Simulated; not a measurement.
Consider BaZrS3 (Pnma).

```
Ba Zr S
1.0
     7.05400    0.00000    0.00000
     0.00000    9.97360    0.00000
     0.00000    0.00000    7.06100
Ba Zr S
4 4 12
Direct
  0.04671 0.25000 0.00839
  0.45329 0.75000 0.50839
  0.54671 0.25000 0.49161
  0.95329 0.75000 0.99161
  0.00000 0.00000 0.50000
  0.50000 0.00000 0.00000
  0.50000 0.50000 0.00000
  0.00000 0.50000 0.50000
  0.99409 0.25000 0.56691
  0.50591 0.75000 0.06691
  0.49409 0.25000 0.93309
  0.00591 0.75000 0.43309
  0.21036 0.96529 0.78872
  0.28964 0.03471 0.28872
  0.71036 0.53471 0.71128
  0.78964 0.46529 0.21128
  0.78964 0.03471 0.21128
  0.71036 0.96529 0.71128
  0.28964 0.46529 0.28872
  0.21036 0.53471 0.78872
```

Geometry: measured lattice cell, ions relaxed with PBE; the structure entry is the Materials Project's. The runs that relaxed it are not among those shown. Spin-orbit coupling is left out unless a run names it. PAW set soft_2, made with PBE.

Gaps computed with an electronic-structure code without a self-energy: LDA 0.88 eV, PBEsol 0.93 eV, PBE 1.01 eV, PBE+SOC 0.97 eV, HSE06 1.78 eV, PBE0 2.45 eV and DDH-PBE0 1.57 eV.

What gap should G0W0 on PBE give (2×2×2 mesh, 1482 empty bands, screening to 120 eV, default PAW files)?

About 1.79 eV: on its mesh the run moves the gap from 0.97 eV by +0.82 eV. Among the scalar-relativistic levels given, HSE06 is nearest (−0.01 eV). Spin-orbit coupling is not in that value; its −0.04 eV at the PBE level would bring it to about 1.76 eV. Bands and cutoff are finite, so the gap is not at the basis limit. The miss can reach some tenths of an eV and take either sign; the mesh is an error of its own. The 2×2×2 mesh is coarse for this cell (its supercell is 14 Å along the shortest edge). The RPA ε∞ on it, from the PBE start, is 11.57, 12.65 and 14.72; such meshes misread the long-range screening, most where the gap is narrow. The many-body steps are scalar-relativistic: spin-orbit coupling is not in them.

Measured cost of this study's runs, whether or not they are used above (BaZrS3, 20 atoms, cutoff 420 eV), all on 1 × NVIDIA GB200 with 32 threads of Arm Neoverse V2, shared host:

| run | level | k-mesh | empty bands | screening cutoff | frequencies | wall time |
| --- | --- | --- | --- | --- | --- | --- |
| SCF and bands | PBE | 4×2×4 | – | – | – | 2.2 s |
| G0W0 | PBE | 2×2×2 | 1482 | 120 eV | contour deformation | 24 s |
| SCF and bands | HSE06 | 2×2×2 | – | – | – | 11 s |
| SCF and bands | PBE, spin-orbit | 4×2×4 | – | – | – | 3 s |
| SCF and bands | PBE0 | 2×2×2 | – | – | – | 11 s |
| SCF and bands | LDA | 4×2×4 | – | – | – | 1.6 s |
| SCF and bands | PBEsol | 4×2×4 | – | – | – | 1.7 s |
| SCF and bands | dielectric-dependent PBE0 | 2×2×2 | – | – | – | 2.4 min |

[Paths, hosts, dates, memory and timing lines, banners, echoed tables and standing remarks are left out of the program output.]

[Logs are printed without paths, hosts, clocks, repeated set-up lines and the standing remarks that a program may print on its own settings, such as how far it seeks lower states.]

[Runs of the session that timed out or met a known fault of the program may be left out.]

[Cells called generated may have been cut or substituted from an entry of the Crystallography Open Database or the Materials Project.]

[Hosts, paths, dates, database ids (printed as entryN), source tags and the programs' standing remarks are cut or masked in the printed files.]
